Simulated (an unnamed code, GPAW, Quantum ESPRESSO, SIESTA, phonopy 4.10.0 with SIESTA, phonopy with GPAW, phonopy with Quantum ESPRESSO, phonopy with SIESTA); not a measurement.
# InSb (F-43m): modes at Γ in several programs, part 2 of 2

Aim: the zone-centre modes of InSb (F-43m) from the forces on displaced atoms, in more than one program.

Quantum ESPRESSO 7.5; DFT LDA, scalar-relativistic, plane waves, JTH PAW pseudopotentials (first level; the others are named where they enter).

So far, highest optical zone-centre mode (no LO-TO term) (cm⁻¹): step 5 (from forces to phonons, Quantum ESPRESSO LDA (own cell)) 180; step 8 (force constants by phonopy, GPAW LDA (own cell)) 179.

### 11. Forces on displaced atoms, SIESTA LDA DZP (own cell)

File forces.py:

```python
import os
import numpy as np
from ase.io import read, write
from ase.units import Rydberg
from ase.calculators.siesta import Siesta
from ase.calculators.siesta.parameters import Species
from glob import glob

def calculator(label):
    return Siesta(label='siesta', directory=label, command='mpirun -n 4 siesta < PREFIX.fdf > PREFIX.out', xc='PW92', basis_set='DZP',
                  energy_shift=0.005 * Rydberg, mesh_cutoff=800 * Rydberg, spin='non-polarized', pseudo_path=os.path.abspath('pseudo'), symlink_pseudos=True,
                  species=[Species(symbol=e, basis_set='DZP', pseudopotential=e + '.psml') for e in ['In', 'Sb']],
                  fdf_arguments={'kgrid.MonkhorstPack': ['12 0 0 0.0', '0 12 0 0.0', '0 0 12 0.0'], 'SCF.DM.Tolerance': 1e-6, 'MaxSCFIterations': 200, 'SCF.MustConverge': True,
                                 'ElectronicTemperature': '0.1 eV', 'SCF.Mixer.Weight': 0.2, 'SCF.Mixer.History': 8, 'Diag.ParallelOverK': True,
                                 'Grid.CellSampling': ['0.5 0.5 0.0', '0.5 0.0 0.5', '0.0 0.5 0.5']})

forces = []
for name in sorted(glob('POSCAR-*')):
    atoms = read(name, format='vasp')
    atoms.calc = calculator(name.replace('POSCAR', 'disp'))
    forces.append(atoms.get_forces())
    print(name, 'energy', round(atoms.get_potential_energy(), 6), 'eV  largest force', round(float(abs(forces[-1]).max()), 5), 'eV/A', flush=True)
np.save('forces.npy', np.array(forces))
```

File POSCAR:

```
In Sb
 1.0000000000000000
     0.0000000000000000    3.2287126999999991    3.2287126999999995
     3.2287127000000000    0.0000000000000000    3.2287126999999995
     3.2287127000000000    3.2287126999999987    0.0000000000000000
 In  Sb 
   1   1
Direct
  0.0000000000000000  0.0000000000000000  0.0000000000000000
  0.2499999999999999  0.2500000000000001  0.2500000000000000
```

File displace.py:

```python
import phonopy
from phonopy.interface.calculator import read_crystal_structure, write_supercells_with_displacements

cell, info = read_crystal_structure('POSCAR', interface_mode='vasp')
ph = phonopy.Phonopy(cell, supercell_matrix=[1, 1, 1], primitive_matrix='P')
ph.generate_displacements(distance=0.02)
write_supercells_with_displacements('vasp', ph.supercell, ph.supercells_with_displacements)
ph.save('phonopy_disp.yaml')
print(len(ph.supercells_with_displacements), 'displaced supercells of', len(ph.supercell), 'atoms')
```

Command:

```
$ python displace.py
$ python forces.py
```

Numbers from this step:

| Quantity | Value |
| --- | --- |
| net force left over, by displaced cell | 1.40e-4, 9.00e-5 eV/Å |

The largest force component is 0.10 eV/Å.

### 12. Force constants by phonopy, SIESTA LDA DZP (own cell)

File phonons.py:

```python
import numpy as np
import phonopy

ph = phonopy.load('phonopy_disp.yaml', produce_fc=False, is_nac=False)
f = np.load('forces.npy')
ph.forces = f - f.mean(axis=1, keepdims=True)
ph.produce_force_constants()
ph.symmetrize_force_constants()
ph.run_qpoints([[0, 0, 0]])
print('THz', np.round(ph.qpoints.frequencies[0], 3))
ph.set_irreps([0, 0, 0], degeneracy_tolerance=0.05)
ph.show_irreps()
```

Command:

```
$ python phonons.py
```

Worked out from the results:

```yaml
highest_optical_zone_centre_mode_no_lo_to_term: 181.6 cm⁻¹
lowest_optical_zone_centre_mode: 181.6 cm⁻¹
```

No LO-TO term; unit eigenvectors of the mass-weighted matrix. The modes at Γ (shares of kinetic energy by element, %):

```
mode  frequency (cm⁻¹)  symmetry  In %  Sb %
   1               0.0        T2    49    51
   2               0.0        T2    49    51
   3               0.0        T2    49    51
   4             181.6        T2    51    49
   5             181.6        T2    51    49
   6             181.6        T2    51    49
```

The highest optical mode goes from 180.0 cm⁻¹ in the first level to 181.6 cm⁻¹, in a cell 1.3 % larger.

### 13. The two compared: Quantum ESPRESSO LDA JTH PAW 40 (own cell) and SIESTA LDA DZP (own cell)

Modes are paired by rank here, not by symmetry.

Numbers from this step:

```
root-mean-square difference : 1.64 cm⁻¹
largest difference          : 1.64 cm⁻¹
```

Mode numbers are those of the first run; the acoustic modes at Γ are left out. Frequencies side by side, by row:

```
q (reciprocal lattice)  mode  Quantum ESPRESSO LDA JTH PAW 40 (own cell) (cm⁻¹)  SIESTA LDA DZP (own cell) (cm⁻¹)
                 0 0 0     4                                                180                             181.6
                 0 0 0     5                                                180                             181.6
                 0 0 0     6                                                180                             181.6
```

The largest difference on the solved modes is 1.64 cm⁻¹, 0.91 % of the first level's highest frequency.

### 14. All levels side by side

Results are set side by side.

Optical modes at the zone centre, no LO-TO term. Levels:

```csv
level,volume (Å³/atom),highest (cm⁻¹),median (cm⁻¹),lowest optical (cm⁻¹),imaginary modes
Quantum ESPRESSO LDA JTH PAW 40 (own cell),33.23,180,180,180,0
GPAW LDA 600 (own cell),33.28,178.8,178.8,178.8,0
SIESTA LDA DZP (own cell),33.66,181.6,181.6,181.6,0
```

The highest mode spans 178.8 to 181.6 cm⁻¹ over the rows.

### 15. What came out

| Item | Value |
| --- | --- |
| space group after relaxation | F-43m |
| highest and lowest optical mode, Quantum ESPRESSO LDA JTH PAW 40 (own cell) | 180 and 180 cm⁻¹ |
| highest and lowest optical mode, GPAW LDA 600 (own cell) | 179 and 179 cm⁻¹ |
| highest and lowest optical mode, SIESTA LDA DZP (own cell) | 182 and 182 cm⁻¹ |
| highest optical zone-centre mode (no LO-TO term) (first level) | 180.0 cm⁻¹ |

With Quantum ESPRESSO LDA the optical modes of InSb at the zone centre lie at 180 cm⁻¹, so it is stable at Γ. Each in its own relaxed cell, GPAW LDA 600 misses Quantum ESPRESSO LDA JTH PAW 40 by 0.66 %, and SIESTA LDA DZP, the farthest, misses it by 0.91 % of its highest frequency (root mean square). GPAW LDA 600 (own cell) and SIESTA LDA DZP (own cell) stand 1.6 % apart by the same measure. Where modes are paired by rank, a crossing of modes can hide larger changes than these shares show. No row of the table has an imaginary mode at the zone centre; other wavevectors were not solved. These are harmonic frequencies at zero temperature: anharmonic shifts and linewidths and thermal expansion are left out. Spin-orbit coupling is left out, which can matter for the heavy elements here. The functional closes or nearly closes the gap here, so the crystal was run with smearing as for a metal, whatever it is in nature. The unnamed code's run uses PAW files made for PBE under another functional. The electrons are smeared by 0.1 eV in the forces, which acts like an electron temperature; in a metal or semimetal, modes can move by several per cent with it and with the k mesh.

[Host names and launcher messages were left out of these logs when they were recorded.]

[Logs are printed without paths, hosts, clocks, repeated set-up lines and the standing remarks that a program may print on its own settings, such as how far it seeks lower states.]

[Hosts, paths, dates, database ids (printed as entryN), source tags and the programs' standing remarks are cut or masked in the printed files.]
